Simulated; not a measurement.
# V_Se in ZnSe (F-43m): charge-transition levels and formation energies

Charge states of V_Se in ZnSe (F-43m), set against the band edges. Model: a cell of 36 host atoms with 1 Se taken out.

Program: an electronic-structure code. Level of theory: place-levels on r2SCAN runs: charge-transition levels and formation energies with image-charge correction and potential alignment at the atomic sites; PAW set soft_1. Results are calculated unless marked as measured.

## Step 1: Set-up

The cell holds 35 atoms: 18 Zn and 17 Se. Its edges and angles: a = 8.011 Å, b = 12.017 Å, c = 12.017 Å, α = 60.0°, β = 60.0°, γ = 60.0°. It derives from ZnSe (space group F-43m). Nearest the centre at fractional (0.625, 0.417, 0.417): Zn28 at 2.45 Å, Zn32 at 2.45 Å, Zn9 at 2.45 Å, Zn27 at 2.45 Å, Se29 at 4.01 Å, Se33 at 4.01 Å, Se12 at 4.01 Å, Se31 at 4.01 Å.

As a file:

```xyz
35
Lattice="0.0000 5.6649 5.6649 8.4973 0.0000 8.4973 8.4973 8.4973 0.0000" Properties=species:S:1:pos:R:3 pbc="T T T"
Zn    0.0000    0.0000    0.0000
Se    1.4162    1.4162    1.4162
Zn    2.8324    2.8324    0.0000
Se    4.2487    4.2487    1.4162
Zn    5.6649    5.6649    0.0000
Se    7.0811    7.0811    1.4162
Zn    2.8324    0.0000    2.8324
Se    4.2487    1.4162    4.2487
Zn    5.6649    2.8324    2.8324
Se    7.0811    4.2487    4.2487
Zn    8.4973    5.6649    2.8324
Se    9.9135    7.0811    4.2487
Zn    5.6649    0.0000    5.6649
Se    7.0811    1.4162    7.0811
Zn    8.4973    2.8324    5.6649
Se    9.9135    4.2487    7.0811
Zn   11.3298    5.6649    5.6649
Se   12.7460    7.0811    7.0811
Zn    0.0000    2.8324    2.8324
Se    1.4162    4.2487    4.2487
Zn    2.8324    5.6649    2.8324
Se    4.2487    7.0811    4.2487
Zn    5.6649    8.4973    2.8324
Se    7.0811    9.9135    4.2487
Zn    2.8324    2.8324    5.6649
Se    4.2487    4.2487    7.0811
Zn    5.6649    5.6649    5.6649
Zn    8.4973    8.4973    5.6649
Se    9.9135    9.9135    7.0811
Zn    5.6649    2.8324    8.4973
Se    7.0811    4.2487    9.9135
Zn    8.4973    5.6649    8.4973
Se    9.9135    7.0811    9.9135
Zn   11.3298    8.4973    8.4973
Se   12.7460    9.9135    9.9135
```

Known beforehand: the electronic dielectric constant, 7.48, and the static one, 10.54, computed on the host (DFPT, PBEsol, on the r2SCAN cell), and a cell off the functional's own equilibrium shifts the ionic part.

The cell's shortest repeat is 8.0 Å.

## Step 2: The runs of each charge state

Levels follow from differences of total energies between charge states, each relaxed by itself.

Random displacements of about 0.05 Å break the site symmetry at the start, so that the relaxation can reach a distorted minimum if there is one. Forces are taken at one point at (¼, ¼, ¼). The cell holds 1 electron more than the neutral one, with a uniform background that keeps it neutral on the whole. The electron count is odd, so at least one spin is unpaired; this run locks the moment at 1 μB.

The sampling was tested on the host first: at the k-points planned (1x1x1 shifted 0.25 0.25 0.25) its energy lies 0.020 eV an atom from the dense-mesh value, under the bound of 0.02 eV set for this test; that bounds the host's error, not the defect's.

One of the inputs; charge, spin and start change from state to state.

File qm1_M1.relax/input.yaml:

```yaml
crystal:
  lattice:
    - [0.0, 2.8324425, 2.8324425]
    - [2.8324425, 0.0, 2.8324425]
    - [2.8324425, 2.8324425, 0.0]
  atoms:
    - { symbol: Zn, position: [0.0, 0.0, 0.0] }
    - { symbol: Se, position: [0.25, 0.25, 0.25] }
  supercell: [2, 3, 3]
  defects: [{ vacancy: 27 }]
total_charge: -1
basis:
  ecutwfc: 500
  xc_grid: 2
hamiltonian:
  xc: r2scan
  pseudopotentials: { kind: paw, paw: { folder: soft_1 } }
kpoints:
  mp_grid: { grid: [1, 1, 1], shift: [0.25, 0.25, 0.25] }
magnetization:
  spin_polarized: true
  initial_magnetization: 1
  spin_locking: { lock_magnetization: hard }
scf:
  occupations: { method: fixed }
  max_iter: 60
output:
  forces: true
  charged_corrections: { epsilon: 7.48, static_epsilon: 10.54 }
relax:
  f_tol: 0.02
  max_steps: 80
  random_displacement: { amplitude: 0.05, seed: 7615 }
checkpoint:
  write: "../qm1_M1.relax.run"
  compress: false
  write_wavefunctions: true
  write_every: 100000
```

Command:

```console
dft run input.yaml --threads 8 --pin off --max-ram 15073MiB --backend cpu --events-out ev --progress --plain --runs-dir out
```

The relaxed structure is kept and the sampling changed to a 2×2×2 shifted mesh.

The run of this state that the levels use, under r2SCAN:

File qm1_M1.point/input.yaml:

```yaml
crystal:
  checkpoint: "../qm1_M1.relax.run"
  host: checkpoint
total_charge: -1
basis:
  ecutwfc: 500
  xc_grid: 2
hamiltonian:
  xc: r2scan
  pseudopotentials: { kind: paw, paw: { folder: soft_1 } }
kpoints:
  mp_grid: { grid: [2, 2, 2], shift: [0.5, 0.5, 0.5] }
magnetization:
  spin_polarized: true
  initial_magnetization: 1
  spin_locking: { lock_magnetization: hard }
scf:
  occupations: { method: fermi_dirac, width: 0.01 }
  max_iter: 60
output:
  forces: true
  eigenvalues: true
  charged_corrections:
    epsilon: 7.48
    static_epsilon: 10.54
    defect_position: [0.625, 0.416667, 0.416667]
  eigenstates: { localisation: true }
  populations: true
  efg: {}
checkpoint:
  read: "../qm1_M1.relax.run"
  write: "../qm1_M1.point.run"
  compress: false
  write_wavefunctions: false
  write_every: 100000
```

Relaxations under r2SCAN at one point at (¼, ¼, ¼); times on 8 threads of Arm Neoverse V2, shared host:

```
charge  moment (μB)  occupations    outcome  steps  largest displacement against the far atoms (Å)     time
    −1            1        fixed  converged     13                                            0.66  4.6 min
     0            0        fixed  converged     12                                            0.81  1.8 min
    +1            1        fixed  converged     10                                            0.36  3.6 min
    +2            0        fixed  converged      7                                            0.58     69 s
```

Single points under r2SCAN at a 2×2×2 shifted mesh; times on 8 threads of Arm Neoverse V2, shared host:

```
charge  moment (μB)  occupations    outcome     time
    −1            1  fermi-dirac  converged  2.3 min
     0            0  fermi-dirac  converged     55 s
    +1            1  fermi-dirac  converged  2.4 min
    +2            0  fermi-dirac  converged     55 s
```

Distances (Å) from the ideal centre to the nearest atoms after relaxation with r2SCAN:

```
charge  moment (μB)       1.       2.       3.       4.       5.       6.
    −1            1  Zn 1.95  Zn 1.96  Zn 1.97  Zn 2.00  Se 3.77  Se 3.78
     0            0  Zn 1.69  Zn 2.06  Zn 2.10  Zn 2.99  Se 3.81  Se 3.82
    +1            1  Zn 2.35  Zn 2.75  Zn 2.76  Zn 2.82  Se 3.96  Se 3.97
    +2            0  Zn 2.98  Zn 2.99  Zn 3.03  Zn 3.03  Se 3.98  Se 4.01
```

## Step 3: Placing the levels, r2SCAN

A charged cell interacts with its images and the background, and its potential has another zero than the host's. place-levels removes the first by a point-charge model, screened by the static dielectric constant since the ions have relaxed around the charge, and the second by comparing potentials at atoms far from the defect.

The host is a run of the defect-free crystal in the same cutoffs, grids and k-points, so that basis and sampling errors cancel in part in the differences. The host is run in a cell of 2 atoms on a matching mesh. Its band edges are searched through the zone by a band path, so the gap is smaller than, or equal to, that on the mesh. Chemical potentials are energies per atom of Se (trigonal (grey) selenium), run with the same functional and cutoff.

File levels.point.yaml:

```yaml
host:
  run: host.point.run
states: [qm1_M1.point.run, q0.point.run, qp1_M1.point.run, qp2.point.run]
geometry_from:
  qm1_M1.point.run: qm1_M1.relax.run
  q0.point.run: q0.relax.run
  qp1_M1.point.run: qp1_M1.relax.run
  qp2.point.run: qp2.relax.run
  host.point.run: host.relax.run
chemical_potentials:
  Se:
    energy: -5478.140172
    dataset: "<sha256 of the dataset>"
epsilon: 7.48
static_epsilon: 10.54
vertical:
  - { from: qm1_M1.point.run, to: qm1_M1.point_neutral.run }
  - { from: qp1_M1.point.run, to: qp1_M1.point_neutral.run }
  - { from: qp2.point.run, to: qp2.point_neutral.run }
```

Command:

```console
dft place-levels levels.point.yaml -- --threads 8 --pin off --max-ram 15073MiB
```

Numbers of over 12 decimals in the logs are rounded to 6 here.

What it wrote:

```text
[... repeated set-up lines and file paths are left out, and long positions are rounded to six places ...]
(+2/+1) 1.421 eV above the valence edge, 0.445 eV under the conduction edge; not on the lower envelope
(+1/0) 0.696 eV above the valence edge, 1.171 eV under the conduction edge; not on the lower envelope
(0/-1) 2.083 eV above the valence edge, in the conduction band
(+2/0) 1.058 eV above the valence edge, 0.808 eV under the conduction edge: charges between them are lowest nowhere
formation energy of charge +2: +1.884 eV with the Fermi level at the valence edge
formation energy of charge +1: +3.304 eV with the Fermi level at the valence edge
formation energy of charge 0: +4.000 eV with the Fermi level at the valence edge
formation energy of charge -1: +6.083 eV with the Fermi level at the valence edge
vertical -1 to 0: no energy, since no alignment is typed
  the change from vertical[0].from (qm1_M1.point.run) to vertical[0].to (qm1_M1.point_neutral.run): by its potential at epsilon 7.48 it stands at 0.616 0.416 0.412, with an rms radius of about 2.0 Å (0.9 1.2 1.3 Å across the planes of the cell's vectors); [...]
vertical +1 to 0: no energy, since no alignment is typed
  the change from vertical[1].from (qp1_M1.point.run) to vertical[1].to (qp1_M1.point_neutral.run): by its potential at epsilon 7.48 it stands at 0.605 0.405 0.404, with an rms radius of about 0.3 Å (0.0 0.2 0.2 Å across the planes of the cell's vectors); [...]
vertical +2 to 0: no energy, since no alignment is typed
  the change from vertical[2].from (qp2.point.run) to vertical[2].to (qp2.point_neutral.run): by its potential at epsilon 7.48 it stands at 0.591 0.387 0.387, with an rms radius of about 2.1 Å (1.1 1.3 1.3 Å across the planes of the cell's vectors); [...]
  edges by r2scan, gap 1.866 eV; the host is sampled to repeats of 21.20 Å
  the defect's cells are sampled to repeats of 21.20 Å, like sampling
  charge +2: -153031.9082 eV with its correction of -0.069 eV, at epsilon 10.54, aligned at sites: -0.4444 eV, mean over 31 atomic sites at or beyond 4.01 Å from the defect at [0.6250, 0.4167, 0.4167], with +0.000000 for the charge's moments and without [...]
  charge +1: -153024.2457 eV with its correction of -0.204 eV, at epsilon 10.54, aligned at sites: -0.4088 eV, mean over 31 atomic sites at or beyond 4.01 Å from the defect at [0.6250, 0.4167, 0.4167], with +0.007529 for the charge's moments and without [...]
  charge 0: +0.000 eV for its dipole among its images, +0.042 omitted
  charge -1: -153008.9837 eV with its correction of +0.485 eV, at epsilon 10.54, aligned at sites: -0.2805 eV, mean over 31 atomic sites at or beyond 4.01 Å from the defect at [0.6250, 0.4167, 0.4167], with -0.003532 for the charge's moments and without [...]
  of states[3] (qp2.point.run): it parts from the run that its charge is read beside by 2 carriers, of which the mean alone is read, by its potential at epsilon 7.48, taken for that of held ions (one typed too small widens it): that is narrow, but one of them [...]
  of states[2] (qp1_M1.point.run): its displacements don't fall off away from the defect: farther atoms stand 0.03 Å off the host's places. [...]
  of states[1] (q0.point.run): its displacements don't fall off away from the defect: farther atoms stand 0.087 Å off the host's places. [...]
  of states[0] (qm1_M1.point.run): stability_check_not_made
  of vertical[0].from (qm1_M1.point.run): stability_check_not_made
  of vertical[1].from (qp1_M1.point.run): its displacements don't fall off away from the defect: farther atoms stand 0.03 Å off the host's places. [...]
  of vertical[1].to (qp1_M1.point_neutral.run): its displacements don't fall off away from the defect: farther atoms stand 0.03 Å off the host's places. [...]
  of vertical[2].from (qp2.point.run): it parts from the run that its charge is read beside by 2 carriers, of which the mean alone is read, by its potential at epsilon 7.48, taken for that of held ions (one typed too small widens it): that is narrow, but one [...]
  vertical[2].to (qp2.point_neutral.run): levels filled in part (TS 0.008 eV): its energy is of no whole electron's
```

The job ended after 0.33 s (8 threads of Arm Neoverse V2, shared host).

Levels between the charges placed, in eV above the valence top:

```
        gap (eV)  (+2/+1)  (+1/0)  (0/−1)
r2SCAN      1.87     1.42    0.70    2.08
```

Corrections by state:

```
charge  moment (μB)  image terms and alignment (eV)  band filling (eV)  ε used  over the lowest of its charge, as the program ranks them, band filling apart (eV)
    +2          0.0                          -0.069                  -   10.54                                                                              0.000
    +1          1.0                          -0.204                  -   10.54                                                                              0.000
     0          0.0                           0.000                  -       -                                                                              0.000
    −1          1.0                           0.485                  -   10.54                                                                              0.000
```

The charged structures listed were also run neutral, and place-levels reads from each pair, by the potential or the spins, how wide the charge is by which they differ; that can be the carrier of either run.

```
charge  rms radius (Å)  spread where it is widest against the cell (Å)  wide from (Å)  reading
    +2             2.1                                            1.06           1.13   narrow
    +1             0.3                                            0.20           1.70   narrow
    −1             2.0                                            0.88           1.13   narrow
```

The neutral runs of these pairs need not share the spin of the lowest neutral state, and very wide values only mean spread over the cell.

From the program's caveats on the states, each cut to its opening words:

- charge +2: it parts from the run that its charge is read beside by 2 carriers, of which the mean alone is read, by its potential at epsilon 7.48, taken for that of held [...]
- charge +1 (1 μB): its displacements don't fall off away from the defect: farther atoms stand 0.03 Å off the host's places
- charge +1 (1 μB), −1 (1 μB): flagged: stability check not made
- charge 0: its displacements don't fall off away from the defect: farther atoms stand 0.087 Å off the host's places

The host's formation energy from the elements is -0.854 eV per atom; it sets how far the chemical potentials can move.

Limit set by the element alone; other compounds of these elements are not counted. Chemical potentials from the elements' reference states: Se 0.00 eV, Zn -1.71 eV. Formation energy by charge state (Se-rich; gap 1.87 eV):

```
charge  at valence top (eV)  at conduction bottom (eV)  correction included (eV)
    +2                 1.88                       5.62                     -0.07
    +1                 3.30                       5.17                     -0.20
     0                 4.00                       4.00                      0.00
    −1                 6.08                       4.22                      0.49
```

Fermi level (eV), lowest formation energy (eV) and a bar from the least value:
```
     0.00       1.88 
     0.17       2.22 #####
     0.34       2.56 ##########
     0.51       2.90 ##############
     0.68       3.24 ###################
     0.85       3.58 ########################
     1.02       3.92 #############################
     1.19       4.00 ##############################
     1.36       4.00 ##############################
     1.53       4.00 ##############################
     1.70       4.00 ##############################
     1.87       4.00 ##############################
```

Limit set by the element alone; other compounds of these elements are not counted. Chemical potentials from the elements' reference states: Zn 0.00 eV, Se -1.71 eV. Formation energy by charge state (Zn-rich; gap 1.87 eV):

```
charge  at valence top (eV)  at conduction bottom (eV)  correction included (eV)
    +2                 0.18                       3.91                     -0.07
    +1                 1.60                       3.46                     -0.20
     0                 2.29                       2.29                      0.00
    −1                 4.37                       2.51                      0.49
```

| Fermi level (eV) | lowest formation energy (eV) |
| --- | --- |
| 0.00 | 0.18 |
| 0.17 | 0.51 |
| 0.34 | 0.85 |
| 0.51 | 1.19 |
| 0.68 | 1.53 |
| 0.85 | 1.87 |
| 1.02 | 2.21 |
| 1.19 | 2.29 |
| 1.36 | 2.29 |
| 1.53 | 2.29 |
| 1.70 | 2.29 |
| 1.87 | 2.29 |

## Step 4: Effect of the sampling

The relaxations' own energies give the levels at their sampling, for comparison.

File levels.relax_mesh.yaml:

```yaml
host:
  run: host.relax.run
states: [qm1_M1.relax.run, q0.relax.run, qp1_M1.relax.run, qp2.relax.run]
chemical_potentials:
  Se:
    energy: -5478.140172
    dataset: "<sha256 of the dataset>"
```

Command:

```console
dft place-levels levels.relax_mesh.yaml -- --threads 8 --pin off --max-ram 15073MiB
```

What it wrote:

```text
[...]
(0/-1) 2.101 eV above the valence edge, in the conduction band
[...]
formation energy of charge +2: +1.819 eV with the Fermi level at the valence edge
formation energy of charge +1: +2.999 eV with the Fermi level at the valence edge
formation energy of charge 0: +3.441 eV with the Fermi level at the valence edge
formation energy of charge -1: +5.541 eV with the Fermi level at the valence edge
  edges by r2scan, gap 1.858 eV; the host is sampled to repeats of 10.60 Å
[... the lines on each state left out ...]
```

Run time: 0.1 s. Hardware: 8 threads.

Levels between neighbouring charges, in eV above the valence top:

```
                        gap (eV)  (+2/+1)  (+1/0)  (0/−1)
one point at (¼, ¼, ¼)      1.86     1.18    0.44    2.10
  a 2×2×2 shifted mesh      1.87     1.42    0.70    2.08
```

Going from one point at (¼, ¼, ¼) to a 2×2×2 shifted mesh moves the levels that carry no band-filling term by up to 0.25 eV and formation energies against the elements by up to 0.56 eV.

## Step 5: Results

| Item | Value |
| --- | --- |
| gap of the host | 1.87 eV (r2SCAN) |
| level (plus 2/plus 1) | 1.42 eV above the valence top, not a change between lowest states |
| level (plus 1/0) | 0.70 eV above the valence top, not a change between lowest states |
| level (0/minus 1) | 2.08 eV above the valence top, past the conduction bottom |
| level (plus 2/0) | 1.06 eV above the valence top |
| lowest of the charges placed, just above the valence top (0.02 eV) | +2 |
| lowest of the charges placed, just below the conduction bottom (0.02 eV) | 0 |
| lowest formation energy at mid-gap of the charges run, Se-rich | 3.75 eV |
| lowest formation energy at mid-gap of the charges run, Zn-rich | 2.04 eV |

What this shows: Of the charges placed (−1, 0, +1 and +2), the lowest changes at 1.06 eV (+2/0) above the valence top, in a gap of 1.87 eV. (+2/0) passes over charge +1, which lies 0.36 eV above the two there; a lower structure or spin state of it, if missed, would change that. Charges above +2 were not placed, so these runs say nothing of levels that involve them. States placed: +2 at 0 μB; +1 at 1 μB; 0 at 0 μB; −1 at 1 μB. Other spin states or structures, where not listed, weren't placed. Going from one point at (¼, ¼, ¼) to a 2×2×2 shifted mesh moves the levels that carry no band-filling term by up to 0.25 eV and formation energies against the elements by up to 0.56 eV. Limits: the images are only 8.0 Å apart; r2SCAN makes the gap too small and tends to spread out bound carriers; force components of up to 0.16 eV/Å remain in a run at the final settings.

[Logs are printed without paths, hosts, clocks, repeated set-up lines and the standing remarks that a program may print on its own settings, such as how far it seeks lower states.]

[Hosts, paths, dates, database ids (printed as entryN), source tags and the programs' standing remarks are cut or masked in the printed files.]

[Where a table of states has a column of steps, it counts the stored structures, which are thinned; the runs took as many ionic steps or more.]

[A defect's name tells the site on which it was built; relaxed atoms can leave that site.]

[For some hosts the program warned that the k-mesh of the response run may be too coarse for force constants and the static dielectric constant; such warnings are not shown here.]
